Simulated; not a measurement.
# HfB2: valence-band photoemission, part 2 of 2

Wanted: projected DOS of HfB2, weighted into photoemission and X-ray emission spectra, at several levels of theory.

DFT, PBE, plane-wave PAW, default files, scalar-relativistic (the session's first sound run).

So far. Step 2 (The base run): The DOS rests on a finite mesh, so a small value at the Fermi level is uncertain. At the Fermi level the DOS is 0.26 states/eV a cell, and on the broadened curves Hf 5d holds 71 % of the total there.

## Step 4: With PBEsol

This step: DFT, PBEsol, plane-wave PAW, default files, scalar-relativistic.

The run is repeated with PBEsol on the same cell, to see how much the levels hang on the functional.

Input file input.yaml:

```yaml
crystal:
  lattice:
    - [3.14, 0.0, 0.0]
    - [-1.57, 2.7193197679, 0.0]
    - [0.0, 0.0, 3.48]
  atoms:
    - { symbol: Hf, position: [0.0, 0.0, 0.0] }
    - { symbol: B, position: [0.6666666667, 0.3333333333, 0.5] }
    - { symbol: B, position: [0.3333333333, 0.6666666667, 0.5] }
kpoints:
  mp_grid: { grid: [12, 12, 10] }
  band_path:
    path:
      - [[0.0, 0.0, 0.0], [0.5, 0.0, 0.0], [0.333333, 0.333333, 0.0], [0.0, 0.0, 0.0], [0.0, 0.0, 0.5], [0.5, 0.0, 0.5], [0.333333, 0.333333, 0.5], [0.0, 0.0, 0.5]]
      - [[0.5, 0.0, 0.5], [0.5, 0.0, 0.0]]
      - [[0.333333, 0.333333, 0.5], [0.333333, 0.333333, 0.0]]
    npoints: 10
scf:
  occupations: { method: fermi_dirac, width: 0.05 }
  n_extra_bands: 10
hamiltonian:
  xc: pbesol
  pseudopotentials: { kind: paw }
output:
  forces: true
  stress: true
  dos:
    projected: true
    de: 0.05
    e_range: [-30, 12]
    nscf_kmesh: { grid: [24, 24, 18] }
  fatbands: true
```

The run is started by

```console
$ dft run input.yaml --threads 2 --pin off --max-ram 4096MiB --backend cpu --events-out ev --progress --plain --runs-dir out
```

The job ended after 5.3 s (2 threads of Intel Xeon 6975P-C (Granite Rapids), shared host; peak memory 0.53 GiB; 10 s of CPU time).

This step gave:

```yaml
free_energy: -15906.6003 eV
energy_at_zero_smearing: -15906.5990 eV
smearing_term_ts: 0.002693 eV
fermi_energy: 20.51 eV
pressure: -4.357 GPa
share_of_occupied_states_in_no_projected_shell: 0.0011 of the occupied states in the window
dos_at_the_fermi_level: 0.2619 states/eV/cell
```

Electronic bands along the path, in eV, zero at the Fermi level; # counts the bands kept:

```tsv
point	#9	#10	#11	#12	#13	#14	#15	#16
Γ	-3.10	-2.95	-2.95	-2.76	3.91	3.91	4.58	4.58
halfway	-5.59	-3.60	-3.10	-2.35	2.04	3.21	3.71	3.86
M	-8.98	-4.19	-3.42	-2.96	2.14	2.62	5.50	5.63
halfway	-8.80	-5.60	-3.80	-0.81	-0.61	3.33	4.87	6.05
K	-8.25	-7.81	-2.64	-2.64	1.67	1.67	3.36	9.34
halfway	-5.81	-4.26	-3.67	-1.40	1.51	1.54	4.32	6.07
Γ	-3.10	-2.95	-2.95	-2.76	3.91	3.91	4.58	4.58
halfway	-6.18	-2.33	-2.33	0.07	1.30	1.30	2.87	2.87
A	-8.43	-1.17	-1.17	0.22	0.22	0.90	0.90	2.13
halfway	-6.67	-5.08	-3.88	-1.79	2.71	2.76	3.10	4.39
L	-7.47	-5.02	-4.78	-2.70	4.00	4.04	6.16	7.12
halfway	-7.97	-5.32	-4.13	-2.90	4.23	5.34	6.43	6.64
H	-9.12	-5.54	-3.21	-3.21	4.33	5.32	6.86	6.86
halfway	-6.13	-5.63	-4.41	-2.20	2.90	3.81	3.81	4.51
A	-8.43	-1.17	-1.17	0.22	0.22	0.90	0.90	2.13
jump to L	-7.47	-5.02	-4.78	-2.70	4.00	4.04	6.16	7.12
halfway	-8.89	-4.34	-3.36	-3.35	1.35	4.60	5.87	6.71
M	-8.98	-4.19	-3.42	-2.96	2.14	2.62	5.50	5.63
jump to H	-9.12	-5.54	-3.21	-3.21	4.33	5.32	6.86	6.86
halfway	-8.70	-6.80	-3.04	-3.04	3.83	3.83	4.01	7.08
K	-8.25	-7.81	-2.64	-2.64	1.67	1.67	3.36	9.34
```

Of the projections kept (Hf s, Hf d, Hf f, B s, B p, not projected), the largest for each band there; the rest of the weight can lie on other orbitals:

```tsv
point	#9	#10	#11	#12	#13	#14	#15	#16
Γ	Hf d 0.86	B p 0.64	B p 0.64	B p 0.95	Hf d 0.99	Hf d 0.99	Hf d 0.64	Hf d 0.64
M	B s 0.58	Hf d 0.52	B p 0.97	Hf d 0.87	B p 0.94	Hf d 0.98	Hf d 0.62	Hf d 0.91
K	B p 0.41	B p 0.73	Hf d 0.53	Hf d 0.53	Hf d 0.75	Hf d 0.75	Hf d 0.79	B p 0.52
Γ	Hf d 0.86	B p 0.64	B p 0.64	B p 0.95	Hf d 0.99	Hf d 0.99	Hf d 0.64	Hf d 0.64
A	B p 0.60	B p 0.99	B p 0.99	Hf d 0.69	Hf d 0.69	Hf d 0.99	Hf d 0.99	Hf d 0.84
L	B p 0.69	B p 0.72	Hf d 0.61	B p 0.92	B s 0.63	Hf d 0.79	Hf d 1.00	Hf d 0.55
```

This run's widths, added to any smearing of the DOS itself: Gaussian 0.35 eV, Lorentzian 0.1 eV plus 0.05 an eV of depth. The intensity by binding energy, zero at the Fermi level; values in % of the maximum within 13 eV:

```tsv
binding energy (eV)	21.2 eV	60 eV	1486.7 eV	5414.7 eV
-1.0	1.08	0.309	0.0958	0.139
-0.5	1.68	0.437	0.110	0.181
0.0	8.74	1.85	0.209	0.635
0.5	16.3	3.35	0.315	1.13
1.0	31.1	6.30	0.513	2.06
1.5	45.7	9.18	0.696	2.91
2.0	59.3	11.9	0.855	3.64
2.5	71.7	14.2	0.937	3.97
3.0	84.0	16.4	0.931	3.86
3.5	88.7	17.3	0.929	3.74
4.0	89.0	17.5	0.942	3.71
4.5	61.7	12.5	0.735	2.55
5.0	51.8	10.8	0.685	2.13
5.5	44.6	9.55	0.668	1.86
6.0	34.1	7.76	0.676	1.64
6.5	31.4	7.61	0.755	1.68
7.0	27.7	7.26	0.848	1.66
7.5	26.8	7.58	1.01	1.77
8.0	25.5	7.80	1.23	1.97
8.5	20.5	7.09	1.52	2.13
9.0	15.1	6.33	2.00	2.48
9.5	17.5	8.15	2.95	3.58
10.0	22.8	12.0	4.83	5.73
10.5	18.0	16.7	9.11	10.0
11.0	-	29.1	23.2	23.9
11.5	-	80.2	78.5	78.6
12.0	-	74.6	73.9	74.0
12.5	-	23.3	21.5	21.7
13.0	-	9.87	8.40	8.61
13.5	-	5.28	4.37	4.52
14.0	-	3.12	2.67	2.74
14.5	-	2.05	1.79	1.83
15.0	-	1.47	1.29	1.31
```

Spectra as before, but with a recipe of its own (widths, and in some runs the light), which changes peak heights and what is resolved: Gaussian 0.35 eV, Lorentzian 0.1 eV plus 0.05 times the binding energy, unpolarised light, analyser at 90°, Fermi edge at 20 K; some photon energies differ too.

Side by side:

```tsv
quantity	this run	base run	difference
DOS at the Fermi level (states/eV/cell)	0.2619	0.2638	-0.00190
```

## Step 5: With LDA

This step: DFT, LDA, plane-wave PAW, default files, scalar-relativistic.

The run is repeated with LDA on the same cell, to see how much the levels hang on the functional.

Changes to input.yaml since step 4:

```diff
@@ -21,3 +21,3 @@
 hamiltonian:
-  xc: pbesol
+  xc: lda
   pseudopotentials: { kind: paw }
```

Elapsed: 5.2 s, on 2 threads; peak memory 0.52 GiB; 10 s of CPU time.

This step gave:

```yaml
free_energy: -15779.6599 eV
energy_at_zero_smearing: -15779.6585 eV
smearing_term_ts: 0.002681 eV
fermi_energy: 20.31 eV
pressure: -10.18 GPa
dos_at_the_fermi_level: 0.263 states/eV/cell
```

The electronic bands at the labelled points (eV, zero at the Fermi level; # counts the bands kept):

```tsv
point	#9	#10	#11	#12	#13	#14	#15	#16
Γ	-3.07	-2.95	-2.95	-2.72	3.86	3.86	4.51	4.51
halfway	-5.53	-3.57	-3.08	-2.32	2.06	3.17	3.70	3.82
M	-8.85	-4.17	-3.40	-2.93	2.15	2.59	5.47	5.56
halfway	-8.67	-5.55	-3.78	-0.80	-0.60	3.32	4.83	6.02
K	-8.14	-7.75	-2.63	-2.63	1.67	1.67	3.33	9.24
halfway	-5.74	-4.21	-3.64	-1.38	1.50	1.53	4.32	6.05
Γ	-3.07	-2.95	-2.95	-2.72	3.86	3.86	4.51	4.51
halfway	-6.11	-2.33	-2.33	0.07	1.29	1.29	2.83	2.83
A	-8.37	-1.18	-1.18	0.22	0.22	0.88	0.88	2.08
halfway	-6.61	-5.03	-3.86	-1.77	2.73	2.75	3.05	4.35
L	-7.38	-5.00	-4.75	-2.63	3.99	4.12	6.08	7.08
halfway	-7.88	-5.28	-4.09	-2.84	4.17	5.41	6.36	6.64
H	-9.02	-5.48	-3.16	-3.16	4.30	5.30	6.83	6.83
halfway	-6.07	-5.57	-4.38	-2.17	2.86	3.77	3.83	4.50
A	-8.37	-1.18	-1.18	0.22	0.22	0.88	0.88	2.08
jump to L	-7.38	-5.00	-4.75	-2.63	3.99	4.12	6.08	7.08
halfway	-8.80	-4.32	-3.33	-3.31	1.39	4.57	5.80	6.74
M	-8.85	-4.17	-3.40	-2.93	2.15	2.59	5.47	5.56
jump to H	-9.02	-5.48	-3.16	-3.16	4.30	5.30	6.83	6.83
halfway	-8.60	-6.74	-3.00	-3.00	3.80	3.80	3.96	7.09
K	-8.14	-7.75	-2.63	-2.63	1.67	1.67	3.33	9.24
```

Of the projections kept (Hf s, Hf d, Hf f, B s, B p, not projected), the largest for each band there; the rest of the weight can lie on other orbitals:

```tsv
point	#9	#10	#11	#12	#13	#14	#15	#16
Γ	Hf d 0.86	B p 0.64	B p 0.64	B p 0.95	Hf d 1.00	Hf d 1.00	Hf d 0.64	Hf d 0.64
M	B s 0.58	Hf d 0.52	B p 0.97	Hf d 0.87	B p 0.95	Hf d 0.98	Hf d 0.64	Hf d 0.92
K	B p 0.41	B p 0.73	Hf d 0.53	Hf d 0.53	Hf d 0.75	Hf d 0.75	Hf d 0.79	B p 0.52
Γ	Hf d 0.86	B p 0.64	B p 0.64	B p 0.95	Hf d 1.00	Hf d 1.00	Hf d 0.64	Hf d 0.64
A	B p 0.61	B p 0.99	B p 0.99	Hf d 0.69	Hf d 0.69	Hf d 0.99	Hf d 0.99	Hf d 0.84
L	B p 0.70	B p 0.72	Hf d 0.61	B p 0.92	Hf d 0.80	B s 0.63	Hf d 1.00	Hf d 0.55
```

This run's widths, added to any smearing of the DOS itself: Gaussian 0.1 eV, Lorentzian 0.2 eV. The intensity by binding energy, zero at the Fermi level; values in % of the maximum within 13 eV:

```tsv
binding energy (eV)	21.2 eV	100 eV	1486.7 eV	2984.3 eV	9251.7 eV
-1	0.850	0.0134	0.0111	0.0159	0.0385
0	7.32	0.0535	0.0426	0.0905	0.311
1	26.3	0.169	0.133	0.307	1.11
2	51.4	0.327	0.239	0.561	2.05
3	74.5	0.498	0.256	0.596	2.18
4	76.9	0.551	0.245	0.557	2.09
5	45.8	0.391	0.149	0.311	1.15
6	28.7	0.301	0.117	0.220	0.795
7	24.1	0.332	0.129	0.216	0.703
8	23.9	0.421	0.170	0.257	0.720
9	10.2	0.330	0.202	0.242	0.457
10	27.0	0.843	0.515	0.646	1.32
11	-	2.43	2.08	2.16	2.69
12	-	34.6	34.5	34.5	34.8
13	-	0.982	0.903	0.921	1.15
14	-	0.270	0.263	0.265	0.283
15	-	0.127	0.124	0.125	0.132
```

Spectra as before, but with a recipe of its own (widths, and in some runs the light), which changes peak heights and what is resolved: Gaussian 0.1 eV, Lorentzian 0.2 eV plus 0 times the binding energy, unpolarised light, analyser at 90°, Fermi edge at 77 K; some photon energies differ too.

Side by side:

```tsv
quantity	this run	base run	difference
DOS at the Fermi level (states/eV/cell)	0.263	0.2638	-8.0e-4
```

## Step 6: Other settings

This step: DFT, PBEsol, plane-wave PAW, default files, scalar-relativistic; changed: scf.mixing.algorithm = "anderson", scf.mixing.beta = 0.2, hamiltonian.xc = "pbesol".

Some settings are changed to see whether the read-outs move.

Input file input.yaml:

```yaml
crystal:
  lattice:
    - [3.14, 0.0, 0.0]
    - [-1.57, 2.7193197679, 0.0]
    - [0.0, 0.0, 3.48]
  atoms:
    - { symbol: Hf, position: [0.0, 0.0, 0.0] }
    - { symbol: B, position: [0.6666666667, 0.3333333333, 0.5] }
    - { symbol: B, position: [0.3333333333, 0.6666666667, 0.5] }
kpoints:
  mp_grid: { grid: [12, 12, 10] }
scf:
  occupations: { method: fermi_dirac, width: 0.05 }
  n_extra_bands: 10
  mixing: { algorithm: anderson, beta: 0.2 }
hamiltonian:
  xc: pbesol
  pseudopotentials: { kind: paw }
output:
  forces: true
  stress: true
  dos:
    projected: true
    de: 0.05
    e_range: [-30, 12]
    nscf_kmesh: { grid: [24, 24, 18] }
```

The job ended after 4.9 s (2 threads; peak memory 0.53 GiB).

This step gave:

- free energy: -15906.6003 eV
- energy at zero smearing: -15906.5990 eV
- smearing term TS: 0.002693 eV
- Fermi energy: 20.51 eV
- pressure: -4.357 GPa
- DOS at the Fermi level: 0.2619 states/eV/cell

The two runs compared:

```tsv
quantity	this run	base run	difference
DOS at the Fermi level (states/eV/cell)	0.2619	0.2638	-0.00190
```

## Step 7: Other settings

This step: DFT, PBE, plane-wave PAW, default files, scalar-relativistic; changed: scf.mixing.preconditioner = "resta", kpoints.mp_grid.grid = [15, 15, 12].

Changes to input.yaml since step 6:

```diff
@@ -10,3 +10,3 @@
 kpoints:
-  mp_grid: { grid: [12, 12, 10] }
+  mp_grid: { grid: [15, 15, 12] }
 scf:
@@ -14,5 +14,5 @@
   n_extra_bands: 10
-  mixing: { algorithm: anderson, beta: 0.2 }
+  mixing: { preconditioner: resta }
 hamiltonian:
-  xc: pbesol
+  xc: pbe
   pseudopotentials: { kind: paw }
```

It took 5.3 s on 2 threads; peak memory 0.51 GiB.

This step gave:

```
free energy             : -16036.2153 eV
energy at zero smearing : -16036.2144 eV
smearing term TS        : 0.001852 eV
Fermi energy            : 20.54 eV
pressure                : 1.348 GPa
DOS at the Fermi level  : 0.2639 states/eV/cell
```

The DOS has structure finer than the step of the table below, so its rows give means over 2 eV, whole bins alone (the curve runs from -15.3 to 11.9 eV). Peaks (eV: height): total -11.8: 112; Hf 4f -11.8: 112; B 2p -3.8: 1.93, -3.0: 1.09, 7.5: 0.600, 10.9: 0.649; Hf 5d -3.8: 0.911, -2.9: 0.648, 4.4: 1.15, 6.4: 0.863; B 2s -11.9: 0.394, -10.4: 0.325, 6.5: 0.313, 7.4: 0.393.

* holds the states left over by the projection beside any projected weight of its own. Table of DOS by E, zero at the Fermi level; means over each step; values in states/eV/cell:

```tsv
E (eV)	total	Hf 4f	B 2p	Hf 5d	B 2s	Hf 6s	Hf 6p*
-14	0.0448	0	0.00368	0.00108	0.0218	0.0176	5.3e-4
-12	7.38	6.97	0.100	0.0443	0.199	0.0589	0.0161
-10	0.571	0.0132	0.180	0.137	0.206	0.0196	0.0150
-8	0.582	0.00592	0.295	0.109	0.141	0.0178	0.0137
-6	0.846	0.00353	0.547	0.167	0.0734	0.0376	0.0167
-4	1.56	0.00381	1.01	0.446	0.0357	0.0261	0.0346
-2	0.894	0.00189	0.354	0.511	0.00504	0.00763	0.0141
0	0.339	7.0e-4	0.0926	0.237	0.00124	0.00246	0.00551
2	1.04	0.00165	0.283	0.661	0.0500	0.0136	0.0315
4	1.50	0.00110	0.302	0.981	0.114	0.0423	0.0631
6	1.73	9.4e-4	0.422	0.843	0.244	0.124	0.0952
8	1.61	6.4e-4	0.543	0.437	0.325	0.154	0.150
10	1.29	3.8e-4	0.472	0.201	0.218	0.147	0.255
```

The two runs compared:

```tsv
quantity	this run	base run	difference
DOS at the Fermi level (states/eV/cell)	0.2639	0.2638	1.0e-4
```

The free energy moves by 0.5 meV an atom against the base run, the DOS at the Fermi level from 0.26 to 0.26 states/eV.

## Step 8: Results

```
least gap on the mesh and the path                           : under 0.05 eV or none
strongest listed peak within 13 eV of the zero, at 1486.7 eV : 11.8 eV binding, mostly Hf 4f
strongest listed peak within 13 eV of the zero, at 21.2 eV   : 3.8 eV binding, mostly Hf 5d
Hf 5d centre of the filled part                              : -4.42 eV (3.0 states an atom)
Hf 4f centre of the filled part                              : -11.78 eV (14.0 states an atom)
PBE (5.2 s on 2 threads)                                     : no clear gap, highest Al Kα peak within 13 eV at 11.8 eV (Hf 4f)
spin–orbit (49 s on 2 threads)                               : no clear gap, highest Al Kα peak within 13 eV at 10.9 eV (Hf 4f)
PBEsol (5.3 s on 2 threads)                                  : no clear gap, highest Al Kα peak within 13 eV at 11.8 eV (Hf 4f)
LDA (5.2 s on 2 threads)                                     : no clear gap, highest Al Kα peak within 13 eV at 11.8 eV (Hf 4f)
other settings (4.9 s on 2 threads)                          : no clear gap, highest Al Kα peak within 13 eV at 11.8 eV (Hf 4f)
other settings #2 (5.3 s on 2 threads)                       : no clear gap, highest Al Kα peak within 13 eV at 11.8 eV (Hf 4f)
```

**Reading.** HfB2 is without a gap at the base level, and its valence spectrum changes with photon energy as the shells' cross sections do. At 21.2 eV the valence spectrum has its highest listed peaks within 10.2 eV at 3.0 eV (Hf 5d), 3.8 eV (Hf 5d) and 6.3 eV (mixed, B 2p leading). At 1486.7 eV the valence spectrum has its highest listed peak within 13 eV at 11.8 eV (Hf 4f). The shell named is the one with most of the intensity, cross sections included, not always the one with most states there. At 21.2 eV the area is led by Hf 5d (60 %), at 9251.7 eV by Hf 4f (77 %), a shell that the model's window at 21.2 eV leaves out. Kohn–Sham levels aren't quasiparticle energies, so peak positions are approximate. Semilocal functionals underbind filled localised shells, so the Hf 4f peak should lie deeper in a measurement, and spin–orbit coupling splits d and f lines of heavy atoms. Each run has its own recipe for the spectra (widths, photon energies, in some runs the light), so peak heights and places can differ between runs for that reason too.

[Logs are printed without paths, hosts, clocks, repeated set-up lines and the standing remarks that a program may print on its own settings, such as how far it seeks lower states.]

[Hosts, paths, dates, database ids (printed as entryN), source tags and the programs' standing remarks are cut or masked in the printed files.]

[Maps of the electrostatic potential energy from the program leave out the sawtooth potential of an applied field or a dipole correction, so their vacuum need not be flat; work functions include it.]

[Peak lists hold at most the 14 tallest peaks of each spectrum; further lines can be left out.]
